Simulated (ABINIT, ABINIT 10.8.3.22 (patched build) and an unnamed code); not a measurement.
# LiBH4 (F-43m): one GW calculation in two programs

Wanted: a cross-check of GW on LiBH4 (F-43m) between programs and kinds of potentials.

Main program and level: ABINIT 10.8.3.22 (patched build) and the unnamed code; PBEsol and many-body steps on it, plane waves.

### Step 1. The starting structure

It takes space group F-43m (No. 216, cubic). The conventional cell has a = 5.711 Å, b = 5.711 Å, c = 5.711 Å, α = 90.00°, β = 90.00°, γ = 90.00°. Li has 12 H at 2.37 Å nearest. Nearest to B lie 4 H at 1.22 Å. H has 1 B at 1.22 Å nearest. Farther neighbours are not listed.

Structure file:

```cif
data_structure
_symmetry_space_group_name_H-M 'P 1'
_symmetry_Int_Tables_number 1
_cell_length_a 4.0380
_cell_length_b 4.0380
_cell_length_c 4.0380
_cell_angle_alpha 60.000
_cell_angle_beta 60.000
_cell_angle_gamma 60.000
_cell_volume 46.56
loop_
_atom_site_label
_atom_site_type_symbol
_atom_site_fract_x
_atom_site_fract_y
_atom_site_fract_z
_atom_site_occupancy
Li1 Li 0.00000 0.00000 0.00000 1
B2 B 0.50000 0.50000 0.50000 1
H3 H 0.37679 0.37679 0.37679 1
H4 H 0.86964 0.37679 0.37679 1
H5 H 0.37679 0.37679 0.86964 1
H6 H 0.37679 0.86964 0.37679 1
```

The cell and positions are those that the Materials Project relaxed with its own functionals (PBE, PBE+U or r2SCAN), kept fixed.

### Step 2. Empty states on the mesh, 4×4×4 mesh, 157 bands

This step: ABINIT 10.8.3.22 (patched build); DFT, PBEsol, plane waves, norm-conserving pseudopotentials.

The sums over transitions need many empty states on a uniform mesh; this step solves for them.

run.abi reads:

```
acell 3*1.0 Angstrom
rprim 
  0.000000000000 2.855319000000 2.855319000000
  2.855319000000 0.000000000000 2.855319000000
  2.855319000000 2.855319000000 -0.000000000000
ntypat 3
znucl 3 5 1
natom 6
typat 1 2 3 3 3 3
xred 
  0.000000000000 0.000000000000 0.000000000000
  0.500000000000 0.500000000000 0.500000000000
  0.376786667500 0.376786667500 0.376786667500
  0.869639997500 0.376786667500 0.376786667500
  0.376786667500 0.376786667500 0.869639997500
  0.376786667500 0.869639997500 0.376786667500
pp_dirpath "pseudos"
pseudos "Li.upf, B.upf, H.upf"
ecut 34
ngkpt 4 4 4
nshiftk 1
shiftk 0 0 0
kptopt 1
chksymbreak 0
iscf -2
irdden 1
istwfk *1
nband 157
nbdbuf 14
tolwfr 1e-09
nstep 60
prtvol 0
indata_prefix "in"
outdata_prefix "out"
tmpdata_prefix "tmp"
```

Run with:

```bash
> abinit run.abi > log
```

Numbers of over 12 decimals in the logs are rounded to 6 here.

Output:

```text
.Version 10.8.3.22 of ABINIT. v10.8.2 released Aug 2026.

 Symmetries : space group F-4 3 m (#216); Bravais cF (face-center cubic)
[... echo of the input left out ...]
== DATASET  1 ==================================================================
-   mpi_nproc: 1, omp_nthreads: -1 (-1 if OMP is not activated)

--- !DatasetInfo
iteration_state: {dtset: 1, }
dimensions: {natom: 6, nkpt: 8, mband: 157, nsppol: 1, nspinor: 1, nspden: 1, mpw: 2996, }
cutoff_energies: {ecut:  34.0, pawecutdg:  -1.0, }
[...]
3.84443    3.89112    3.89112    3.89112    4.05679    4.05679    4.16467    4.21194
   4.21194    4.21194    4.25436    4.25436    4.25436    4.27851    4.32857    4.32932
   4.33094    4.33449    4.34123    4.34347    4.34440
 prteigrs : prtvol=0 or 1, do not print more k-points.

== END DATASET(S) ==============================================================
================================================================================

 -outvars: echo values of variables after computation  --------
            nband         157
             nkpt           8
          spgroup         216
 [... the other variables as echoed above ...]

 Calculation completed.
```

Run time: 97 s. Hardware: 1 MPI rank of Arm Neoverse V2, shared host; peak memory 0.13 GiB.

Numbers from this step:

```yaml
gap: 5.992 eV
k_of_the_valence_top: 0, 0, 0
k_of_the_conduction_bottom: 0.5, 0, 0
least_direct_gap: 6.297 eV
k_points_computed: 8
lowest_point_of_the_top_converged_band_above_the_valence_top: 113.4688 eV
```

On this mesh the gap is 5.992 eV.

The density comes from a self-consistent run that is not shown.

### Step 3. Screening, 4×4×4 mesh, 61 bands, screening to 141.5 eV

The RPA dielectric matrix is built and inverted for each q.

This step: RPA screening on PBEsol, plane waves, norm-conserving pseudopotentials.

run.abi, as its differences from that of step 2:

```diff
@@ -24,10 +24,11 @@
 chksymbreak 0
-iscf -2
-irdden 1
 istwfk *1
-nband 157
-nbdbuf 14
-tolwfr 1e-09
-nstep 60
-prtvol 0
+occopt 1
+irdwfk 1
+optdriver 3
+nband 61
+ecuteps 5.2
+inclvkb 2
+awtr 1
+symchi 1
 indata_prefix "in"
```

Run with:

```bash
> abinit run.abi > log
```

Output:

```text
.Version 10.8.3.22 of ABINIT. v10.8.2 released Aug 2026.

 Symmetries : space group F-4 3 m (#216); Bravais cF (face-center cubic)
[... echo of the input left out ...]
== DATASET  1 ==================================================================
-   mpi_nproc: 1, omp_nthreads: -1 (-1 if OMP is not activated)

--- !DatasetInfo
iteration_state: {dtset: 1, }
dimensions: {natom: 6, nkpt: 8, mband: 61, nsppol: 1, nspinor: 1, nspden: 1, mpw: 2996, }
cutoff_energies: {ecut:  34.0, pawecutdg:  -1.0, }
electrons: {nelect:   1.00000000E+01, charge:   0.00000000E+00, occopt:   1.00000000E+00, tsmear:   1.00000000E-02, }

 SCREENING: Calculation of the susceptibility and dielectric matrices

 Based on a program developped by R.W. Godby, V. Olevano, G. Onida, and L. Reining.
 Incorporated in ABINIT by V. Olevano, G.-M. Rignanese, and M. Torrent.
.Using double precision arithmetic ; gwpc =  8

[... cell and pseudopotentials left out ...]
--------------------------------------------------------------------------------

 ==== K-mesh for the wavefunctions ====
 Number of points in the irreducible wedge :     8
[... list of points left out ...]
 Together with 24 symmetry operations and time-reversal symmetry
 yields    64 points in the full Brillouin Zone.

 ==== Q-mesh for the screening function ====
 Number of points in the irreducible wedge :     8
[... list of points left out ...]
 Together with 24 symmetry operations and time-reversal symmetry
 yields    64 points in the full Brillouin Zone.

 setmesh: FFT mesh size selected  =    27x   27x   27
          total number of points  =        19683

 vcoul_init : cutoff-mode = AUXILIARY_FUNCTION
 q-points for optical limit:   1
     1)      0.000010    0.000020    0.000030

- screening: taking advantage of time-reversal symmetry
- Maximum band index for partially occupied states nbvw = 5
- Remaining bands to be divided among processors   nbcw = 56
- Number of bands treated by each node ~56

 Number of electrons calculated from density =   10.0000; Expected =   10.0000
 average of density, n =  0.031828
 r_s =    1.9575
 omega_plasma =   17.2092 [eV]

 calculating chi0 at frequencies [eV] :
  1    0.000000E+00    0.000000E+00
  2    0.000000E+00    1.720919E+01

--------------------------------------------------------------------------------
  q-point number  1        q = ( 0.000000, 0.000000, 0.000000) [r.l.u.]
--------------------------------------------------------------------------------
[... chi0 elements left out ...]
 For q-point:  0.000010 0.000020 0.000030
  dielectric constant =   2.8962
  dielectric constant without local fields =   3.2688

  Average fulfillment of the sum rule on Im[epsilon] for q-point    1 :     74.46  [%]
[... wings left out ...]
  q-point number  2        q = ( 0.250000, 0.000000, 0.000000) [r.l.u.]
--------------------------------------------------------------------------------
[... chi0 elements left out ...]
  Average fulfillment of the sum rule on Im[epsilon] for q-point    2 :     85.57  [%]

 [... 6 further q-points ...]
```

Wall time 15 s (1 MPI rank); peak memory 0.24 GiB.

Numbers from this step:

- ε∞ with local fields, on this mesh, along the program's q direction: 2.896
- the same without local fields: 3.269
- plasma frequency: 17.21 eV
- plane waves in the screening matrix: 169

Local fields lower ε∞ by 11 %. On a Γ-centred mesh this coarse the value itself is usually too large, while a short band sum pulls it down.

### Step 4. ABINIT, norm-conserving, Godby-Needs plasmon pole

The self-energy is evaluated for the states that the input lists, and the levels follow from it, in one-shot runs by the linearised quasiparticle equation.

This step: G0W0 on PBEsol, plane waves, norm-conserving pseudopotentials.

run.abi, as its differences from that of step 3:

```diff
@@ -27,8 +27,17 @@
 irdwfk 1
-optdriver 3
+optdriver 4
 nband 61
+gwcalctyp 0
+ecutsigx 34
+symsigma 1
+nkptgw 2
+kptgw 
+  0.0000000000 0.0000000000 0.0000000000
+  0.5000000000 0.0000000000 0.0000000000
+bdgw 
+  3 9
+  4 8
 ecuteps 5.2
-inclvkb 2
-awtr 1
-symchi 1
+irdscr 1
+ppmodel 1
 indata_prefix "in"
```

Run with:

```bash
> abinit run.abi > log
```

Output:

```text
.Version 10.8.3.22 of ABINIT. v10.8.2 released Aug 2026.

 Symmetries : space group F-4 3 m (#216); Bravais cF (face-center cubic)
[... echo of the input left out ...]
== DATASET  1 ==================================================================
-   mpi_nproc: 1, omp_nthreads: -1 (-1 if OMP is not activated)

--- !DatasetInfo
iteration_state: {dtset: 1, }
dimensions: {natom: 6, nkpt: 8, mband: 61, nsppol: 1, nspinor: 1, nspden: 1, mpw: 2996, }
cutoff_energies: {ecut:  34.0, pawecutdg:  -1.0, }
electrons: {nelect:   1.00000000E+01, charge:   0.00000000E+00, occopt:   1.00000000E+00, tsmear:   1.00000000E-02, }

 SIGMA: Calculation of the GW corrections

 Based on a program developped by R.W. Godby, V. Olevano, G. Onida, and L. Reining.
 Incorporated in ABINIT by V. Olevano, G.-M. Rignanese, and M. Torrent.
.Using double precision arithmetic ; gwpc =  8

[... cell and pseudopotentials left out ...]
--------------------------------------------------------------------------------

 ==== K-mesh for the wavefunctions ====
 Number of points in the irreducible wedge :     8
[... list of points left out ...]
 Together with 24 symmetry operations and time-reversal symmetry
 yields    64 points in the full Brillouin Zone.

 ==== Q-mesh for screening function ====
 Number of points in the irreducible wedge :     8
[... list of points left out ...]
 Together with 24 symmetry operations and time-reversal symmetry
 yields    64 points in the full Brillouin Zone.

 vcoul_init : cutoff-mode = AUXILIARY_FUNCTION
 q-points for optical limit:   1
     1)      0.000010    0.000020    0.000030
 setmesh: FFT mesh size selected  =    45x   45x   45
          total number of points  =        91125

 Number of electrons calculated from density =   10.0000; Expected =   10.0000
 average of density, n =  0.031828
 r_s =    1.9575
 omega_plasma =   17.2092 [eV]

 === KS Band Gaps ===
  >>>> For spin  1
   Minimum direct gap =   6.2975 [eV], located at k-point      :   0.5000  0.0000  0.0000
   Fundamental gap    =   5.9924 [eV], Top of valence bands at :   0.0000  0.0000  0.0000
                                       Bottom of conduction at :   0.5000  0.0000  0.0000
 SIGMA fundamental parameters:
 PLASMON POLE MODEL  1
 number of plane-waves for SigmaX                 2975
 number of plane-waves for SigmaC and W            169
 number of plane-waves for wavefunctions          2975
 number of bands                                    61
 number of independent spin polarizations            1
 number of spinorial components                      1
 number of k-points in IBZ                           8
 number of q-points in IBZ                           8
 number of symmetry operations                      24
 number of k-points in BZ                           64
 number of q-points in BZ                           64
 number of frequencies for dSigma/dE                 9
 frequency step for dSigma/dE [eV]                0.25
 number of omega for Sigma on real axis              0
 max omega for Sigma on real axis  [eV]           0.00
 zcut for avoiding poles [eV]                     0.10

 EPSILON^-1 parameters (SCR file):
 dimension of the eps^-1 matrix on file            169
 dimension of the eps^-1 matrix used               169
 number of plane-waves for wavefunctions          2975
 number of bands                                    61
 number of q-points in IBZ                           8
 number of frequencies                               2
 number of real frequencies                          1
 number of imag frequencies                          1

 matrix elements of self-energy operator (all in [eV])

 Perturbative Calculation

--- !SelfEnergy_ee
iteration_state: {dtset: 1, }
kpoint     : [   0.000,    0.000,    0.000, ]
spin       : 1
KS_gap     :    7.219
QP_gap     :    9.838
Delta_QP_KS:    2.620
data: !SigmaeeData |
     Band     E0 <VxcDFT>   SigX SigC(E0)      Z dSigC/dE  Sig(E)    E-E0       E
        3  -1.929 -12.774 -16.783   2.201   0.797  -0.254 -14.216  -1.442  -3.371
        4  -1.929 -12.774 -16.783   2.201   0.797  -0.254 -14.216  -1.442  -3.371
        5  -1.929 -12.774 -16.783   2.201   0.797  -0.254 -14.216  -1.442  -3.371
        6   5.290  -9.998  -5.046  -3.518   0.822  -0.217  -8.820   1.178   6.468
        7   6.874  -8.805  -3.908  -3.385   0.834  -0.199  -7.544   1.261   8.134
        8   6.874  -8.805  -3.908  -3.385   0.834  -0.199  -7.544   1.261   8.134
[...]
--- !SelfEnergy_ee
iteration_state: {dtset: 1, }
kpoint     : [   0.500,    0.000,    0.000, ]
spin       : 1
KS_gap     :    6.297
QP_gap     :    8.789
Delta_QP_KS:    2.491
data: !SigmaeeData |
     Band     E0 <VxcDFT>   SigX SigC(E0)      Z dSigC/dE  Sig(E)    E-E0       E
[...]
6   4.063  -8.521  -4.170  -3.134   0.838  -0.193  -7.501   1.019   5.083
        7   6.420  -7.795  -3.007  -3.381   0.841  -0.189  -6.611   1.183   7.604
        8   6.420  -7.795  -3.007  -3.381   0.841  -0.189  -6.611   1.183   7.604

== END DATASET(S) ==============================================================
================================================================================

 -outvars: echo values of variables after computation  --------
           etotal      0.0000000000E+00
            nband          61
             nkpt           8
          spgroup         216
 [... the other variables as echoed above ...]

 Calculation completed.
```

It took 11 s on 1 MPI rank; peak memory 0.25 GiB.

This step gave:

| Item | Value |
| --- | --- |
| G0W0 gap on the points computed | 8.454 eV |
| starting gap on the mesh | 5.992 eV |
| k of the valence top | 0, 0, 0 |
| k of the conduction bottom | 0.5, 0, 0 |
| Z at the valence top | 0.797 |
| Z at the conduction bottom | 0.838 |
| least direct G0W0 gap on the computed points | 8.789 eV |

The gap on the mesh goes from 5.99 eV to 8.45 eV, a correction of +2.46 eV.

### Step 5. Screening, 4×4×4 mesh, 61 bands, screening to 141.5 eV

This step: RPA screening on PBEsol, plane waves, norm-conserving pseudopotentials.

run.abi, as its differences from that of step 4:

```diff
@@ -27,17 +27,14 @@
 irdwfk 1
-optdriver 4
+optdriver 3
 nband 61
-gwcalctyp 0
-ecutsigx 34
-symsigma 1
-nkptgw 2
-kptgw 
-  0.0000000000 0.0000000000 0.0000000000
-  0.5000000000 0.0000000000 0.0000000000
-bdgw 
-  3 9
-  4 8
 ecuteps 5.2
-irdscr 1
-ppmodel 1
+inclvkb 2
+awtr 1
+symchi 1
+gwcalctyp 2
+nfreqre 16
+freqremax 40 eV
+nfreqim 8
+spmeth 1
+nomegasf 120
 indata_prefix "in"
```

Run with:

```bash
> abinit run.abi > log
```

Output:

```text
.Version 10.8.3.22 of ABINIT. v10.8.2 released Aug 2026.

 Symmetries : space group F-4 3 m (#216); Bravais cF (face-center cubic)
[... echo of the input left out ...]
== DATASET  1 ==================================================================
-   mpi_nproc: 1, omp_nthreads: -1 (-1 if OMP is not activated)

--- !DatasetInfo
iteration_state: {dtset: 1, }
dimensions: {natom: 6, nkpt: 8, mband: 61, nsppol: 1, nspinor: 1, nspden: 1, mpw: 2996, }
cutoff_energies: {ecut:  34.0, pawecutdg:  -1.0, }
electrons: {nelect:   1.00000000E+01, charge:   0.00000000E+00, occopt:   1.00000000E+00, tsmear:   1.00000000E-02, }

 SCREENING: Calculation of the susceptibility and dielectric matrices

 Based on a program developped by R.W. Godby, V. Olevano, G. Onida, and L. Reining.
 Incorporated in ABINIT by V. Olevano, G.-M. Rignanese, and M. Torrent.
.Using double precision arithmetic ; gwpc =  8

[... cell and pseudopotentials left out ...]
--------------------------------------------------------------------------------

 ==== K-mesh for the wavefunctions ====
 Number of points in the irreducible wedge :     8
[... list of points left out ...]
 Together with 24 symmetry operations and time-reversal symmetry
 yields    64 points in the full Brillouin Zone.

 ==== Q-mesh for the screening function ====
 Number of points in the irreducible wedge :     8
[... list of points left out ...]
 Together with 24 symmetry operations and time-reversal symmetry
 yields    64 points in the full Brillouin Zone.

 setmesh: FFT mesh size selected  =    27x   27x   27
          total number of points  =        19683

 vcoul_init : cutoff-mode = AUXILIARY_FUNCTION
 q-points for optical limit:   1
     1)      0.000010    0.000020    0.000030

- screening: taking advantage of time-reversal symmetry
- Maximum band index for partially occupied states nbvw = 5
- Remaining bands to be divided among processors   nbcw = 56
- Number of bands treated by each node ~56

 Number of electrons calculated from density =   10.0000; Expected =   10.0000
 average of density, n =  0.031828
 r_s =    1.9575
 omega_plasma =   17.2092 [eV]

 calculating chi0 at frequencies [eV] :
  1    0.000000E+00    0.000000E+00
  2    2.666667E+00    0.000000E+00
  3    5.333333E+00    0.000000E+00
[...]
23    0.000000E+00    4.382880E+01
 24    0.000000E+00    6.171143E+01

--------------------------------------------------------------------------------
  q-point number  1        q = ( 0.000000, 0.000000, 0.000000) [r.l.u.]
--------------------------------------------------------------------------------
[... chi0 elements left out ...]
  [... further frequencies ...]

 No. of calculated frequencies >  15, stop printing
 For q-point:  0.000010 0.000020 0.000030
  dielectric constant =   2.9022
  dielectric constant without local fields =   3.2766

  Average fulfillment of the sum rule on Im[epsilon] for q-point    1 :     74.46  [%]
[... wings left out ...]
  q-point number  2        q = ( 0.250000, 0.000000, 0.000000) [r.l.u.]
--------------------------------------------------------------------------------
[... chi0 elements left out ...]
  [... further frequencies ...]

 No. of calculated frequencies >  15, stop printing
  Average fulfillment of the sum rule on Im[epsilon] for q-point    2 :     85.57  [%]

 [... 6 further q-points ...]
```

The job ended after 25 s (1 MPI rank; peak memory 0.3 GiB).

This step gave:

```yaml
eps_infinity_with_local_fields_on_this_mesh_along_the_program_s_q_direction: 2.902
the_same_without_local_fields: 3.277
plasma_frequency: 17.21 eV
plane_waves_in_the_screening_matrix: 169
```

[end of part 1 of 2]

[Paths, hosts, dates, memory and timing lines, banners, echoed tables and standing remarks are left out of the program output.]

[Logs are printed without paths, hosts, clocks, repeated set-up lines and the standing remarks that a program may print on its own settings, such as how far it seeks lower states.]

[Runs of the session that timed out or met a known fault of the program may be left out.]

[Hosts, paths, dates, database ids (printed as entryN), source tags and the programs' standing remarks are cut or masked in the printed files.]

[G0W0 gaps are taken among the corrected bands and points alone; a level outside them can change the order at an edge.]

[Where the unnamed code stands beside ABINIT at settings called matched, ABINIT's density can come from a denser mesh and the files from another edition; pairs whose starting gaps differed by over 0.03 eV were left out, so agreement reads better than it is.]
